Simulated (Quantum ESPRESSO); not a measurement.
# EuSe: parallel and opposed starts, part 2 of 2

Aim: find out which collinear order of EuSe costs least.

Quantum ESPRESSO 7.5; PBE with U = 6 eV on Eu f (atomic projectors); plane waves with SSSP 1.3 efficiency PBE potentials, no spin-orbit coupling.

So far, largest spin moment in the atom's sphere (μB): step 2 (start 1: ferro +) 6.89; step 3 (start 2: antiferro q=(0,0,1/2) +−) 6.89.

### Step 4. Run 3 (antiferro q=(0,1/2,1/2) +−)

This order needs a doubled cell of 4 atoms.

pw.in

```
&CONTROL
  calculation = 'scf'
  prefix = 'pwscf'
  outdir = './tmp'
  pseudo_dir = './pseudo'
  disk_io = 'nowf'
/
&SYSTEM
  ibrav = 0
  celldm(1) = 8
  nat = 4
  ntyp = 3
  ecutwfc = 50
  ecutrho = 400
  nbnd = 32
  occupations = 'smearing'
  smearing = 'fd'
  degauss = 0.00367493
  nspin = 2
  starting_magnetization(1) = 0.4118
  starting_magnetization(2) = -0.4118
  starting_magnetization(3) = 0
/
&ELECTRONS
  conv_thr = 8d-09
  electron_maxstep = 150
  mixing_beta = 0.3
/
ATOMIC_SPECIES
Eu1   151.9640 Eu.paw.z_17.atompaw.wentzcovitch.v1.2.upf
Eu2   151.9640 Eu.paw.z_17.atompaw.wentzcovitch.v1.2.upf
Se     78.9710 Se_pbe_v1.uspp.F.UPF
CELL_PARAMETERS alat
   0.0000000000000    0.7312059023474    0.7312059023474
   1.4624118046948    0.0000000000000    1.4624118046948
   1.4624118046948    0.7312059023474    0.7312059023474
ATOMIC_POSITIONS crystal
Eu1     0.0000000000    0.0000000000    0.0000000000
Eu2     0.0000000000    0.5000000000    0.0000000000
Se      0.5000000000    0.0000000000    0.5000000000
Se      0.5000000000    0.5000000000    0.5000000000
K_POINTS automatic
6 3 6 0 0 0
HUBBARD {atomic}
U Eu1-4f 6.0000
U Eu2-4f 6.0000
```

On the command line:

```
OMP_NUM_THREADS=1 mpirun -n 4 pw.x -nk 4 -in pw.in > pw.out
```

Log:

```text
     [... lines left out ...]
Program PWSCF v.7.5 starts
     [... lines left out ...]
     number of atoms/cell      =            4
     [... lines left out ...]
     number of electrons       =        46.00
     number of Kohn-Sham states=           32
     kinetic-energy cutoff     =      50.0000  Ry
     charge density cutoff     =     400.0000  Ry
     scf convergence threshold =      8.0E-09
     [... lines left out ...]
     16 Sym. Ops., with inversion, found
     [... lines left out ...]
     number of k points=    20  Fermi-Dirac smearing, width (Ry)=  0.0037
     [... lines left out ...]
     iteration # 13     ecut=    50.00 Ry     beta= 0.30
     [... lines left out ...]
     Magnetic moment per site  (integrated on atomic sphere of radius R)
     atom   1 (R=0.302)  charge= 14.8569  magn=  6.8803
     atom   2 (R=0.302)  charge= 14.8569  magn= -6.8803
     atom   3 (R=0.302)  charge=  5.2520  magn=  0.0232
     atom   4 (R=0.302)  charge=  5.2520  magn= -0.0232
     [... lines left out ...]
     Tr[ns(  1)] (up, down, total) =   6.94314  0.01194  6.95508
     [... lines left out ...]
     Tr[ns(  2)] (up, down, total) =   0.01194  6.94314  6.95508
     [... lines left out ...]
     the Fermi energy is     8.9196 ev
!    total energy              =   -1372.82568304 Ry
     estimated scf accuracy    <          4.9E-09 Ry
     smearing contrib. (-TS)   =      -0.00000045 Ry
     [... lines left out ...]
     total magnetization       =    -0.00 Bohr mag/cell
     absolute magnetization    =    14.12 Bohr mag/cell
     convergence has been achieved in  13 iterations
```

The job ended after 2.2 min (4 MPI ranks of Intel Xeon Platinum 8488C (Sapphire Rapids), shared host; peak memory 1.8 GiB; 8.8 min of CPU time).

Spin moment in the atom's sphere by atom:

```csv
atom,spin moment in the atom's sphere (μB)
Eu1,6.88
Eu2,-6.88
Se3,0.02
Se4,-0.02
```

Read from the output:

- smearing term TS: 6.19e-6 eV
- magnetization: 0 μB
- absolute magnetization: 14.12 μB
- final state: antiferromagnetic

### Step 5. Start 4: no spin polarisation

pw.in

```
&CONTROL
  calculation = 'scf'
  prefix = 'pwscf'
  outdir = './tmp'
  pseudo_dir = './pseudo'
  disk_io = 'nowf'
/
&SYSTEM
  ibrav = 0
  celldm(1) = 8
  nat = 2
  ntyp = 2
  ecutwfc = 50
  ecutrho = 400
  nbnd = 18
  occupations = 'smearing'
  smearing = 'fd'
  degauss = 0.00367493
/
&ELECTRONS
  conv_thr = 4d-09
  electron_maxstep = 150
  mixing_beta = 0.3
/
ATOMIC_SPECIES
Eu    151.9640 Eu.paw.z_17.atompaw.wentzcovitch.v1.2.upf
Se     78.9710 Se_pbe_v1.uspp.F.UPF
CELL_PARAMETERS alat
   0.0000000000000    0.7312059023474    0.7312059023474
   0.7312059023474    0.0000000000000    0.7312059023474
   0.7312059023474    0.7312059023474    0.0000000000000
ATOMIC_POSITIONS crystal
Eu      0.0000000000    0.0000000000    0.0000000000
Se      0.5000000000    0.5000000000    0.5000000000
K_POINTS automatic
6 6 6 0 0 0
HUBBARD {atomic}
U Eu-4f 6.0000
```

Log:

```text
     [... lines left out ...]
Program PWSCF v.7.5 starts
     [... lines left out ...]
     number of atoms/cell      =            2
     [... lines left out ...]
     number of electrons       =        23.00
     number of Kohn-Sham states=           18
     kinetic-energy cutoff     =      50.0000  Ry
     charge density cutoff     =     400.0000  Ry
     scf convergence threshold =      4.0E-09
     [... lines left out ...]
     48 Sym. Ops., with inversion, found
     [... lines left out ...]
     number of k points=    16  Fermi-Dirac smearing, width (Ry)=  0.0037
     [... lines left out ...]
     iteration # 41     ecut=    50.00 Ry     beta= 0.30
     [... lines left out ...]
     Tr[ns(  1)] =   6.32490
     [... lines left out ...]
     the Fermi energy is    10.3910 ev
!    total energy              =    -685.78518400 Ry
     estimated scf accuracy    <          3.3E-09 Ry
     smearing contrib. (-TS)   =      -0.00277914 Ry
     [... lines left out ...]
     convergence has been achieved in  41 iterations
```

Wall time 39 s (4 MPI ranks); peak memory 0.82 GiB; 2.6 min of CPU time.

Numbers from this step:

| Item | Value |
| --- | --- |
| smearing term TS | 0.03781 eV |
| final state | non-magnetic (no spin polarisation) |

### Step 6. The states side by side

An order is kept where moments of 0.15 μB or more survive with the typed signs; meshes match where a doubled cell samples the same k points as the first cell.

Orders:

```csv
start,final state,typed order kept,energy over the lowest (meV a seeded atom),largest site moment (μB),net moment (μB a cell of the first run),mesh matched,CPU time (s)
ferro +,ferromagnetic,yes,0,6.885,7,yes,127.1
"antiferro q=(0,0,1/2) +-",antiferromagnetic,yes,2.963,6.889,0,yes,390.6
"antiferro q=(0,1/2,1/2) +-",antiferromagnetic,yes,6.363,6.88,0,yes,529.7
no spin polarisation,non-magnetic,-,8546,0,0,yes,156.2
```

### Step 7. Energy mapping

E = −Σ J e·e over ordered pairs of unit vectors, so each pair counts twice. As many shells are taken as there are differences of energy, so the couplings are solved for and no residual tests the model; further shells are folded in, and shells whose pairs keep their relative signs in all orders cancel and are not probed. Couplings from the energies:

```csv
pair,distance (Å),neighbours an atom,J (meV)
Eu-Eu,4.378,12,0.3977
Eu-Eu,6.191,6,-0.1508
```

### Step 8. Occupations of the corrected shells in the lowest state

Occupations of the Hubbard shells:

```csv
block,type,shell,spin,electrons,occupation numbers
1,Eu,4f,up,6.94,0.990 0.990 0.990 0.993 0.993 0.993 0.993
1,Eu,4f,down,0.0119,0.000 0.001 0.001 0.001 0.003 0.003 0.003
```

### Step 9. Outcome

| Quantity | Value |
| --- | --- |
| lowest state found | ferromagnetic (from ferro +) |
| largest site moment | 6.89 μB |
| next state with moments | antiferromagnetic, 2.96 meV a seeded atom higher |
| state without moments (under the same U) | 8546 meV a seeded atom higher |
| J of the weightiest shell (Eu-Eu, 4.38 Å; E = −Σ J e·e, ordered pairs) | 0.398 meV |

In words: The two lowest states lie so close that the mesh, the smearing, the functional or spin–orbit coupling could swap them. Under a U the spinless run pays the Hubbard penalty of a partly filled shell, so its energy overstates what forming the moments gains. The largest moment changes by 0.13 % between the kept orders, as for well localised moments. Only these 4 starts were compared; other wavevectors, canted and longer-period orders were not. The 4f shell is half filled, so the spin-only picture is fair.

[Logs and program files are shortened in this print: banners, set-up blocks, solver, clock and traceback lines can be left out without a mark of their own.]

[Logs are printed without paths, hosts, clocks, repeated set-up lines and the standing remarks that a program may print on its own settings, such as how far it seeks lower states.]

[Hosts, paths, dates, database ids (printed as entryN), source tags and the programs' standing remarks are cut or masked in the printed files.]

[Where a cell is said to come from a database of computed structures, the database is the Materials Project.]
